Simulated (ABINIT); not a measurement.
## WN2 (P-6m2): G0W0 in ABINIT against the k mesh

Aim: move the k mesh of a G0W0 run on WN2 (P-6m2) over a wide range.

Program: ABINIT 10.8.3. Level of theory: LDA and many-body steps on it, plane waves. Results are calculated unless marked as measured.

## 1. The starting structure

The structure is hexagonal, space group P-6m2 (No. 187). The conventional cell has a = 2.916 Å, b = 2.916 Å, c = 3.901 Å, α = 90.00°, β = 90.00°, γ = 120.00°. Nearest to W lie 6 N at 2.09 Å. Nearest to N lie 1 N at 1.42 Å and 3 W at 2.09 Å. Farther neighbours and most contacts between anions are not listed.

The cell and positions are those that the Materials Project relaxed with its own functionals (PBE, PBE+U or r2SCAN), kept fixed. Spin-orbit coupling is left out unless a step names it.

## 2. Empty states on the mesh, 3×3×4 mesh, 66 bands

This step: ABINIT 10.8.3; DFT, LDA, plane waves, norm-conserving pseudopotentials.

The sums over transitions need many empty states on a uniform mesh; this step solves for them.

File run.abi:

```
acell 3*1.0 Angstrom
rprim 
  2.916411721865 -0.000000000017 0.000000000000
  -1.458205860918 2.525686639039 0.000000000000
  0.000000000000 0.000000000000 3.901108730000
ntypat 2
znucl 74 7
natom 3
typat 1 2 2
xred 
  0.666666666667 0.333333333333 0.500000000000
  0.000000000000 -0.000000000000 0.818249040000
  0.000000000000 -0.000000000000 0.181750960000
pp_dirpath "pseudos"
pseudos "W.upf, N.upf"
ecut 36
ngkpt 3 3 4
nshiftk 1
shiftk 0 0 0
kptopt 1
chksymbreak 0
irdden 1
istwfk *1
nband 66
prtvol 0
optdriver 6
gwr_task "HDIAGO"
paral_kgb 0
occopt 1
indata_prefix "in"
outdata_prefix "out"
tmpdata_prefix "tmp"
```

Run with:

```console
$ OMP_NUM_THREADS=1 mpirun -n 4 abinit run.abi > log
```

Numbers of over 12 decimals in the logs are rounded to 6 here.

What it wrote:

```text
.Version 10.8.3 of ABINIT. v10.8.2 released Aug 2026.

 Symmetries : space group P-6 m 2 (#187); Bravais hP (primitive hexag.)
[... echo of the input left out ...]
== DATASET  1 ==================================================================
-   mpi_nproc: 4, omp_nthreads: 1 (-1 if OMP is not activated)

--- !DatasetInfo
iteration_state: {dtset: 1, }
dimensions: {natom: 3, nkpt: 9, mband: 66, nsppol: 1, nspinor: 1, nspden: 1, mpw: 2041, }
cutoff_energies: {ecut:  36.0, pawecutdg:  -1.0, }
[...]
Indirect band gap semiconductor
 Fundamental gap:     1.260 (eV)
   VBM:    14.224 (eV) at k: [ 3.3333E-01,  3.3333E-01,  5.0000E-01]
   CBM:    15.484 (eV) at k: [ 3.3333E-01,  3.3333E-01,  0.0000E+00]
 Direct gap:         1.652 (eV) at k: [ 3.3333E-01,  3.3333E-01,  5.0000E-01]

== END DATASET(S) ==============================================================
================================================================================

 -outvars: echo values of variables after computation  --------
           etotal      0.0000000000E+00
            nband          66
             nkpt           9
          spgroup         187
 [... the other variables as echoed above ...]

 Calculation completed.
```

Elapsed: 25 s, on 4 MPI ranks of Arm Neoverse V1, shared host; peak memory 1.1 GiB; 99 s of CPU time.

Numbers from this step:

* gap: 1.260 eV
* k of the valence top: 0.3333, 0.3333, 0.5
* k of the conduction bottom: 0.3333, 0.3333, 0
* least direct gap: 1.652 eV
* k points computed: 9
* lowest point of the top converged band, above the valence top: 63.8131 eV

On this mesh the gap is 1.260 eV.

The density comes from a self-consistent run that is not shown.

## 3. Empty states on the mesh, 3×3×2 mesh, 27 bands

Changes to run.abi since step 2:

```diff
@@ -16,3 +16,3 @@
 ecut 36
-ngkpt 3 3 4
+ngkpt 3 3 2
 nshiftk 1
@@ -21,10 +21,10 @@
 chksymbreak 0
+iscf -2
 irdden 1
 istwfk *1
-nband 66
+nband 27
+nbdbuf 4
+tolwfr 1e-09
+nstep 60
 prtvol 0
-optdriver 6
-gwr_task "HDIAGO"
-paral_kgb 0
-occopt 1
 indata_prefix "in"
```

What it wrote:

```text
.Version 10.8.3 of ABINIT. v10.8.2 released Aug 2026.

 Symmetries : space group P-6 m 2 (#187); Bravais hP (primitive hexag.)
[... echo of the input left out ...]
== DATASET  1 ==================================================================
-   mpi_nproc: 4, omp_nthreads: 1 (-1 if OMP is not activated)

--- !DatasetInfo
iteration_state: {dtset: 1, }
dimensions: {natom: 3, nkpt: 6, mband: 27, nsppol: 1, nspinor: 1, nspden: 1, mpw: 2041, }
cutoff_energies: {ecut:  36.0, pawecutdg:  -1.0, }
[...]
0.29909    0.44523    0.44523    0.47939    0.57168    0.57168    0.65309    0.67890
   0.67890    0.83292    1.04649    1.05208    1.10073    1.10073    1.18769    1.41027
   1.45126    1.48978    1.48986
 prteigrs : prtvol=0 or 1, do not print more k-points.

== END DATASET(S) ==============================================================
================================================================================

 -outvars: echo values of variables after computation  --------
            nband          27
             nkpt           6
          spgroup         187
 [... the other variables as echoed above ...]

 Calculation completed.
```

It took 4 s on 4 MPI ranks; peak memory 0.23 GiB.

This step gave:

```
gap                                                           : 1.260 eV
k of the valence top                                          : 0.3333, 0.3333, 0.5
k of the conduction bottom                                    : 0.3333, 0.3333, 0
least direct gap                                              : 1.652 eV
k points computed                                             : 6
lowest point of the top converged band, above the valence top : 17.40 eV
```

On this mesh the gap is 1.260 eV.

## 4. Empty states on the mesh, 6×6×4 mesh, 27 bands

Changes to run.abi since step 3:

```diff
@@ -16,3 +16,3 @@
 ecut 36
-ngkpt 3 3 2
+ngkpt 6 6 4
 nshiftk 1
```

What it wrote:

```text
.Version 10.8.3 of ABINIT. v10.8.2 released Aug 2026.

 Symmetries : space group P-6 m 2 (#187); Bravais hP (primitive hexag.)
[... echo of the input left out ...]
== DATASET  1 ==================================================================
-   mpi_nproc: 4, omp_nthreads: 1 (-1 if OMP is not activated)

--- !DatasetInfo
iteration_state: {dtset: 1, }
dimensions: {natom: 3, nkpt: 21, mband: 27, nsppol: 1, nspinor: 1, nspden: 1, mpw: 2041, }
cutoff_energies: {ecut:  36.0, pawecutdg:  -1.0, }
[...]
0.29909    0.44523    0.44523    0.47939    0.57168    0.57168    0.65309    0.67890
   0.67890    0.83292    1.04649    1.05208    1.10073    1.10073    1.18769    1.41027
   1.45126    1.48978    1.48986
 prteigrs : prtvol=0 or 1, do not print more k-points.

== END DATASET(S) ==============================================================
================================================================================

 -outvars: echo values of variables after computation  --------
            nband          27
             nkpt          21
          spgroup         187
 [... the other variables as echoed above ...]

 Calculation completed.
```

The job ended after 7.2 s (4 MPI ranks; peak memory 0.24 GiB).

This step gave:

| Item | Value |
| --- | --- |
| gap | 1.260 eV |
| k of the valence top | 0.3333, 0.3333, 0.5 |
| k of the conduction bottom | 0.3333, 0.3333, 0 |
| least direct gap | 1.652 eV |
| k points computed | 21 |
| lowest point of the top converged band, above the valence top | 17.40 eV |

On this mesh the gap is 1.260 eV.

## 5. Screening, 3×3×2 mesh, 23 bands, screening to 106.1 eV

The RPA dielectric matrix is built and inverted for each q.

This step: RPA screening on LDA, plane waves, norm-conserving pseudopotentials.

Changes to run.abi since step 4:

```diff
@@ -16,3 +16,3 @@
 ecut 36
-ngkpt 6 6 4
+ngkpt 3 3 2
 nshiftk 1
@@ -21,10 +21,11 @@
 chksymbreak 0
-iscf -2
-irdden 1
 istwfk *1
-nband 27
-nbdbuf 4
-tolwfr 1e-09
-nstep 60
-prtvol 0
+occopt 1
+irdwfk 1
+optdriver 3
+nband 23
+ecuteps 3.9
+inclvkb 2
+awtr 1
+symchi 1
 indata_prefix "in"
```

What it wrote:

```text
.Version 10.8.3 of ABINIT. v10.8.2 released Aug 2026.

 Symmetries : space group P-6 m 2 (#187); Bravais hP (primitive hexag.)
[... echo of the input left out ...]
== DATASET  1 ==================================================================
-   mpi_nproc: 4, omp_nthreads: 1 (-1 if OMP is not activated)

--- !DatasetInfo
iteration_state: {dtset: 1, }
dimensions: {natom: 3, nkpt: 6, mband: 23, nsppol: 1, nspinor: 1, nspden: 1, mpw: 2041, }
cutoff_energies: {ecut:  36.0, pawecutdg:  -1.0, }
electrons: {nelect:   2.40000000E+01, charge:   0.00000000E+00, occopt:   1.00000000E+00, tsmear:   1.00000000E-02, }

 SCREENING: Calculation of the susceptibility and dielectric matrices

 Based on a program developped by R.W. Godby, V. Olevano, G. Onida, and L. Reining.
 Incorporated in ABINIT by V. Olevano, G.-M. Rignanese, and M. Torrent.
.Using double precision arithmetic ; gwpc =  8

[... cell and pseudopotentials left out ...]
--------------------------------------------------------------------------------

 ==== K-mesh for the wavefunctions ====
 Number of points in the irreducible wedge :     6
[... list of points left out ...]
 Together with 12 symmetry operations and time-reversal symmetry
 yields    18 points in the full Brillouin Zone.

 ==== Q-mesh for the screening function ====
 Number of points in the irreducible wedge :     6
[... list of points left out ...]
 Together with 12 symmetry operations and time-reversal symmetry
 yields    18 points in the full Brillouin Zone.

 setmesh: FFT mesh size selected  =    18x   18x   27
          total number of points  =         8748

 vcoul_init : cutoff-mode = AUXILIARY_FUNCTION
 q-points for optical limit:   1
     1)      0.000010    0.000020    0.000030

- screening: taking advantage of time-reversal symmetry
- Maximum band index for partially occupied states nbvw = 12
- Remaining bands to be divided among processors   nbcw = 11
- Number of bands treated by each node ~2

 Number of electrons calculated from density =   24.0000; Expected =   24.0000
 average of density, n =  0.123765
 r_s =    1.2448
 omega_plasma =   33.9355 [eV]

 calculating chi0 at frequencies [eV] :
  1    0.000000E+00    0.000000E+00
  2    0.000000E+00    3.393554E+01

--------------------------------------------------------------------------------
  q-point number  1        q = ( 0.000000, 0.000000, 0.000000) [r.l.u.]
--------------------------------------------------------------------------------
[... chi0 elements left out ...]
 For q-point:  0.000010 0.000020 0.000030
  dielectric constant =  19.1393
  dielectric constant without local fields =  20.7385

  Average fulfillment of the sum rule on Im[epsilon] for q-point    1 :     26.01  [%]
[... wings left out ...]
  q-point number  2        q = ( 0.333333, 0.000000, 0.000000) [r.l.u.]
--------------------------------------------------------------------------------
[... chi0 elements left out ...]
  Average fulfillment of the sum rule on Im[epsilon] for q-point    2 :     43.38  [%]

 [... 4 further q-points ...]
```

The job ended after 2.9 s (4 MPI ranks; peak memory 0.09 GiB; 11 s of CPU time).

Numbers from this step:

```
ε∞ with local fields, on this mesh, along the program's q direction : 19.14
the same without local fields                                       : 20.74
plasma frequency                                                    : 33.94 eV
plane waves in the screening matrix                                 : 73
```

Local fields lower ε∞ by 8 %. On a Γ-centred mesh this coarse the value itself is usually too large, while a short band sum pulls it down.

## 6. 3×3×2

This step: G0W0 on LDA, plane waves, norm-conserving pseudopotentials.

Changes to run.abi since step 5:

```diff
@@ -24,8 +24,19 @@
 irdwfk 1
-optdriver 3
+optdriver 4
 nband 23
+gwcalctyp 0
+ecutsigx 36
+symsigma 1
+nkptgw 3
+kptgw 
+  0.3333333333 0.3333333333 0.5000000000
+  0.3333333333 0.3333333333 0.0000000000
+  0.0000000000 0.0000000000 0.0000000000
+bdgw 
+  11 14
+  11 14
+  10 14
 ecuteps 3.9
-inclvkb 2
-awtr 1
-symchi 1
+irdscr 1
+ppmodel 1
 indata_prefix "in"
```

What it wrote:

```text
.Version 10.8.3 of ABINIT. v10.8.2 released Aug 2026.

 Symmetries : space group P-6 m 2 (#187); Bravais hP (primitive hexag.)
[... echo of the input left out ...]
== DATASET  1 ==================================================================
-   mpi_nproc: 4, omp_nthreads: 1 (-1 if OMP is not activated)

--- !DatasetInfo
iteration_state: {dtset: 1, }
dimensions: {natom: 3, nkpt: 6, mband: 23, nsppol: 1, nspinor: 1, nspden: 1, mpw: 2041, }
cutoff_energies: {ecut:  36.0, pawecutdg:  -1.0, }
electrons: {nelect:   2.40000000E+01, charge:   0.00000000E+00, occopt:   1.00000000E+00, tsmear:   1.00000000E-02, }

 SIGMA: Calculation of the GW corrections

 Based on a program developped by R.W. Godby, V. Olevano, G. Onida, and L. Reining.
 Incorporated in ABINIT by V. Olevano, G.-M. Rignanese, and M. Torrent.
.Using double precision arithmetic ; gwpc =  8

[... cell and pseudopotentials left out ...]
--------------------------------------------------------------------------------

 ==== K-mesh for the wavefunctions ====
 Number of points in the irreducible wedge :     6
[... list of points left out ...]
 Together with 12 symmetry operations and time-reversal symmetry
 yields    18 points in the full Brillouin Zone.

 ==== Q-mesh for screening function ====
 Number of points in the irreducible wedge :     6
[... list of points left out ...]
 Together with 12 symmetry operations and time-reversal symmetry
 yields    18 points in the full Brillouin Zone.

 vcoul_init : cutoff-mode = AUXILIARY_FUNCTION
 q-points for optical limit:   1
     1)      0.000010    0.000020    0.000030
 setmesh: FFT mesh size selected  =    25x   25x   40
          total number of points  =        25000

 Number of electrons calculated from density =   24.0000; Expected =   24.0000
 average of density, n =  0.123765
 r_s =    1.2448
 omega_plasma =   33.9355 [eV]

 === KS Band Gaps ===
  >>>> For spin  1
   Minimum direct gap =   1.6519 [eV], located at k-point      :   0.3333  0.3333  0.5000
   Fundamental gap    =   1.2604 [eV], Top of valence bands at :   0.3333  0.3333  0.5000
                                       Bottom of conduction at :   0.3333  0.3333  0.0000
 SIGMA fundamental parameters:
 PLASMON POLE MODEL  1
 number of plane-waves for SigmaX                 2041
 number of plane-waves for SigmaC and W             73
 number of plane-waves for wavefunctions          2041
 number of bands                                    23
 number of independent spin polarizations            1
 number of spinorial components                      1
 number of k-points in IBZ                           6
 number of q-points in IBZ                           6
 number of symmetry operations                      12
 number of k-points in BZ                           18
 number of q-points in BZ                           18
 number of frequencies for dSigma/dE                 9
 frequency step for dSigma/dE [eV]                0.25
 number of omega for Sigma on real axis              0
 max omega for Sigma on real axis  [eV]           0.00
 zcut for avoiding poles [eV]                     0.10

 EPSILON^-1 parameters (SCR file):
 dimension of the eps^-1 matrix on file             73
 dimension of the eps^-1 matrix used                73
 number of plane-waves for wavefunctions          2041
 number of bands                                    23
 number of q-points in IBZ                           6
 number of frequencies                               2
 number of real frequencies                          1
 number of imag frequencies                          1

 matrix elements of self-energy operator (all in [eV])

 Perturbative Calculation

--- !SelfEnergy_ee
iteration_state: {dtset: 1, }
kpoint     : [   0.333,    0.333,    0.500, ]
spin       : 1
KS_gap     :    1.652
QP_gap     :    1.999
Delta_QP_KS:    0.347
data: !SigmaeeData |
     Band     E0 <VxcDFT>   SigX SigC(E0)      Z dSigC/dE  Sig(E)    E-E0       E
       11  10.580 -15.274 -18.178   3.884   0.803  -0.245 -14.487   0.787  11.367
       12  14.224 -17.994 -19.160   2.854   0.802  -0.247 -16.640   1.354  15.577
       13  15.875 -17.788 -12.154  -3.528   0.807  -0.239 -16.088   1.700  17.576
       14  16.050 -17.585 -12.544  -2.692   0.813  -0.230 -15.676   1.909  17.959

--- !SelfEnergy_ee
iteration_state: {dtset: 1, }
kpoint     : [   0.333,    0.333,    0.000, ]
spin       : 1
KS_gap     :    2.046
QP_gap     :    2.795
Delta_QP_KS:    0.749
data: !SigmaeeData |
     Band     E0 <VxcDFT>   SigX SigC(E0)      Z dSigC/dE  Sig(E)    E-E0       E
       11  12.821 -16.366 -17.349   2.546   0.812  -0.232 -15.098   1.268  14.089
       12  13.438 -17.785 -20.722   4.314   0.794  -0.259 -16.692   1.093  14.532
[...]
--- !SelfEnergy_ee
iteration_state: {dtset: 1, }
kpoint     : [   0.000,    0.000,    0.000, ]
spin       : 1
KS_gap     :    2.511
QP_gap     :    3.026
Delta_QP_KS:    0.515
data: !SigmaeeData |
     Band     E0 <VxcDFT>   SigX SigC(E0)      Z dSigC/dE  Sig(E)    E-E0       E
[...]
12  13.045 -16.548 -17.430   2.586   0.813  -0.231 -15.163   1.384  14.429
       13  15.556 -17.596 -12.321  -2.923   0.808  -0.238 -15.696   1.900  17.456
       14  15.556 -17.596 -12.321  -2.923   0.808  -0.238 -15.696   1.900  17.456

== END DATASET(S) ==============================================================
================================================================================

 -outvars: echo values of variables after computation  --------
           etotal      0.0000000000E+00
            nband          23
             nkpt           6
          spgroup         187
 [... the other variables as echoed above ...]

 Calculation completed.
```

Run time: 2.7 s. Hardware: 4 MPI ranks; peak memory 0.09 GiB; 10 s of CPU time.

This step gave:

```
G0W0 gap on the points computed              : 1.750 eV
starting gap on the mesh                     : 1.260 eV
k of the valence top                         : 0.3333, 0.3333, 0.5
k of the conduction bottom                   : 0.3333, 0.3333, 0
Z at the valence top                         : 0.802
Z at the conduction bottom                   : 0.813
least direct G0W0 gap on the computed points : 1.999 eV
```

(Part 1 of 2 ends here.)

[Paths, hosts, dates, memory and timing lines, banners, echoed tables and standing remarks are left out of the program output.]

[Logs are printed without paths, hosts, clocks, repeated set-up lines and the standing remarks that a program may print on its own settings, such as how far it seeks lower states.]

[Runs of the session that timed out or met a known fault of the program may be left out.]

[Hosts, paths, dates, database ids (printed as entryN), source tags and the programs' standing remarks are cut or masked in the printed files.]

[G0W0 gaps are taken among the corrected bands and points alone; a level outside them can change the order at an edge.]

[Where the unnamed code stands beside ABINIT at settings called matched, ABINIT's density can come from a denser mesh and the files from another edition; pairs whose starting gaps differed by over 0.03 eV were left out, so agreement reads better than it is.]
